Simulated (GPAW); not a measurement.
## Quasiparticle gap of BaO2 (I4/mmm) in GPAW

How does a plane-wave GW calculation on BaO2 (I4/mmm) run from the first input to the gap?

Program: GPAW 26.7.0. Level of theory: LDA and many-body steps on it, plane waves. Results are calculated unless marked as measured.

Report form: the programs' logs are mostly left out.

## (1) Set-up

Symmetry: I4/mmm, No. 139, tetragonal system. Conventional cell: a = 3.802 Å, b = 3.802 Å, c = 6.779 Å, α = 90.00°, β = 90.00°, γ = 90.00°. Ba has 10 O at 2.65 to 2.79 Å nearest. Nearest to O lie 1 O at 1.48 Å and 5 Ba at 2.65 to 2.79 Å. Farther neighbours and most contacts between anions are not listed.

Coordinates:

```cif
data_structure
_symmetry_space_group_name_H-M 'I4/mmm'
_symmetry_Int_Tables_number 139
_cell_length_a 3.8016
_cell_length_b 3.8016
_cell_length_c 6.7786
_cell_angle_alpha 90.000
_cell_angle_beta 90.000
_cell_angle_gamma 90.000
_cell_volume 97.97
loop_
_atom_site_label
_atom_site_type_symbol
_atom_site_symmetry_multiplicity
_atom_site_Wyckoff_symbol
_atom_site_fract_x
_atom_site_fract_y
_atom_site_fract_z
_atom_site_occupancy
Ba1 Ba 2 a 0.00000 0.00000 0.00000 1
O1 O 4 e 0.00000 0.00000 0.39070 1
```

The cell and positions come from the Crystallography Open Database and are kept as given unless a step says otherwise. Spin-orbit coupling is left out unless a step names it.

## (2) Ground state

This step: GPAW 26.7.0; DFT, LDA, plane waves, PAW.

The ground-state density comes first.

File run.py:

```python
import json
import numpy as np
from gpaw.mpi import world
from ase import Atoms
from gpaw import GPAW, PW, FermiDirac

atoms = Atoms(['Ba', 'O', 'O'],
    cell=[[-1.9008000000, 1.9008000000, 3.3893000000],
      [1.9008000000, -1.9008000000, 3.3893000000],
      [1.9008000000, 1.9008000000, -3.3893000000]],
    scaled_positions=[[0.0000000000, 0.0000000000, 0.0000000000],
      [0.3907000000, 0.3907000000, 0.0000000000],
      [0.6093000000, 0.6093000000, 0.0000000000]],
    pbc=(True, True, True))
calc = GPAW(mode=PW(600),
    xc='LDA',
    kpts={'size': (8, 8, 8), 'gamma': True},
    occupations=FermiDirac(0.001),
    nbands=-7,
    convergence={'density': 1e-6, 'bands': -3},
    maxiter=100,
    txt='gs.txt')
atoms.calc = calc
res = {'energy': atoms.get_potential_energy()}
kpts = calc.get_ibz_k_points()
res['kpts'] = kpts
res['eigenvalues'] = [calc.get_eigenvalues(kpt=k) for k in range(len(kpts))]
res['n_electrons'] = calc.get_number_of_electrons()
calc.write('gs.gpw')

if world.rank == 0:
    with open('result.json', 'w') as f:
        json.dump(res, f, default=lambda x: x.tolist())
```

The run is started by

```bash
mpirun -n 4 gpaw python run.py
```

Elapsed: 9.3 s, on 4 MPI ranks of Arm Neoverse V2, shared host; peak memory 0.67 GiB; 37 s of CPU time.

Numbers from this step:

```yaml
total_energy: -19.82 eV
gap: 1.972 eV
k_of_the_valence_top: 0.5, 0.5, 0.5
k_of_the_conduction_bottom: 0.5, 0.5, 0.5
least_direct_gap: 1.972 eV
```

The gap is direct, at (0.500, 0.500, 0.500).

## (3) Empty states on the mesh, 4×4×4 mesh, 121 bands

The sums over transitions need many empty states on a uniform mesh; this step solves for them.

File run.py:

```python
import json
import numpy as np
from gpaw.mpi import world
from gpaw import GPAW

calc = GPAW('gs.gpw').fixed_density(kpts={'size': (4, 4, 4), 'gamma': True},
    parallel={'domain': 1, 'band': 1},
    txt='nscf.txt')
calc.diagonalize_full_hamiltonian(nbands=121)
calc.write('full.gpw', mode='all')
res = {}
kpts = calc.get_ibz_k_points()
res['kpts'] = kpts
res['eigenvalues'] = [calc.get_eigenvalues(kpt=k) for k in range(len(kpts))]
res['n_electrons'] = calc.get_number_of_electrons()

if world.rank == 0:
    with open('result.json', 'w') as f:
        json.dump(res, f, default=lambda x: x.tolist())
```

The run is started by

```bash
mpirun -n 4 gpaw python run.py
```

Run time: 20 s. Hardware: 4 MPI ranks; peak memory 1.5 GiB.

This step gave:

- gap: 1.972 eV
- k of the valence top: 0.5, 0.5, 0.5
- k of the conduction bottom: 0.5, 0.5, 0.5
- least direct gap: 1.972 eV
- k points computed: 13
- lowest point of the top converged band, above the valence top: 87.0970 eV

On this mesh the gap is 1.972 eV.

## (4) Screening and self-energy, 4×4×4 mesh, 111 bands, screening to 100 eV

G0W0 replaces the xc potential by the self-energy, built once from these orbitals. Only a window of levels is corrected, while the sums run over the empty bands that the input names.

This step: G0W0 on LDA, plane waves, PAW.

File run.py:

```python
import json
import numpy as np
from gpaw.mpi import world
from gpaw.response.g0w0 import G0W0

gw = G0W0('full.gpw',
    filename='gw',
    kpts=[0, 12],
    bands=(9, 13),
    ecut=100,
    nbands=111,
    integrate_gamma='WS',
    ppa=True)
gw.calculate()
res = {mode: {k: v for k, v in r.items() if k != 'sigma_eskwn'}
       for mode, r in gw.all_results.items()}

if world.rank == 0:
    with open('result.json', 'w') as f:
        json.dump(res, f, default=lambda x: x.tolist())
```

The run is started by

```bash
mpirun -n 4 gpaw python run.py
```

The job ended after 38 s (4 MPI ranks; peak memory 1.2 GiB).

This step gave:

```yaml
g0w0_gap_on_the_points_computed: 3.765 eV
least_direct_g0w0_gap_on_the_computed_points: 3.765 eV
z_at_the_valence_top: 0.7776
z_at_the_conduction_bottom: 0.8623
starting_gap_on_the_mesh: 1.972 eV
k_of_the_valence_top: 0.5, 0.5, 0.5
k_of_the_conduction_bottom: 0.5, 0.5, 0.5
```

The gap on the mesh goes from 1.97 eV to 3.77 eV, a correction of +1.79 eV.

Limits: finite bands, cutoff and mesh; no spin-orbit coupling. v1 is the top filled band, c1 the lowest empty one. The levels before and after the correction (eV, zero at the valence-band top of each column):

```csv
,conduction bottom,valence top
Kohn-Sham,1.97,0.00
G0W0,3.77,0.00
```

```csv
,level,energy (eV)
Kohn-Sham,(0.5 0.5 0.5) v2-v1,0.000
Kohn-Sham,(0.5 0.5 0.5) c1,1.972
Kohn-Sham,(0.5 0.5 0.5) c2,4.271
G0W0,(0.5 0.5 0.5) v2-v1,0.000
G0W0,(0.5 0.5 0.5) c1,3.765
G0W0,(0.5 0.5 0.5) c2,7.302
```

## (5) Where the time went

Times are wall times on 4 MPI ranks of Arm Neoverse V2, shared host, good to a factor of about two.

```csv
step,time,share,memory (GiB)
ground state,9.3 s,14 %,0.67
empty states on the mesh,20 s,30 %,1.5
screening and self-energy,38 s,56 %,1.2
```

## (6) Results

```json
{
  "LDA gap": "1.97 eV, direct",
  "G0W0 gap on the mesh": "3.77 eV",
  "GW settings": "4×4×4 mesh, 111 bands, screening to 100 eV, Godby-Needs plasmon pole",
  "known limits": "not at the basis limit; no spin-orbit coupling"
}
```

In words: G0W0 moves the gap on the mesh from 1.97 eV to 3.77 eV (+1.79 eV), with Z of 0.78 and 0.86 at the edges. Only 2 of the mesh's irreducible points were corrected, so a valley elsewhere could overtake. The dearest step here is «screening and self-energy». Bands and cutoff are finite, so the gap is not at the basis limit. The miss can reach some tenths of an eV and take either sign; the mesh is an error of its own. These stock PAW sets were not made for GW. In the G0W0 run levels were corrected at 2 k points alone, so a gap called «on the mesh» is the least over those, and an edge elsewhere would be missed. The many-body steps are scalar-relativistic: spin-orbit coupling is not in them.

[Paths, hosts, dates, memory and timing lines, banners, echoed tables and standing remarks are left out of the program output.]

[Logs are printed without paths, hosts, clocks, repeated set-up lines and the standing remarks that a program may print on its own settings, such as how far it seeks lower states.]

[Runs of the session that timed out or met a known fault of the program may be left out.]

[Hosts, paths, dates, database ids (printed as entryN), source tags and the programs' standing remarks are cut or masked in the printed files.]
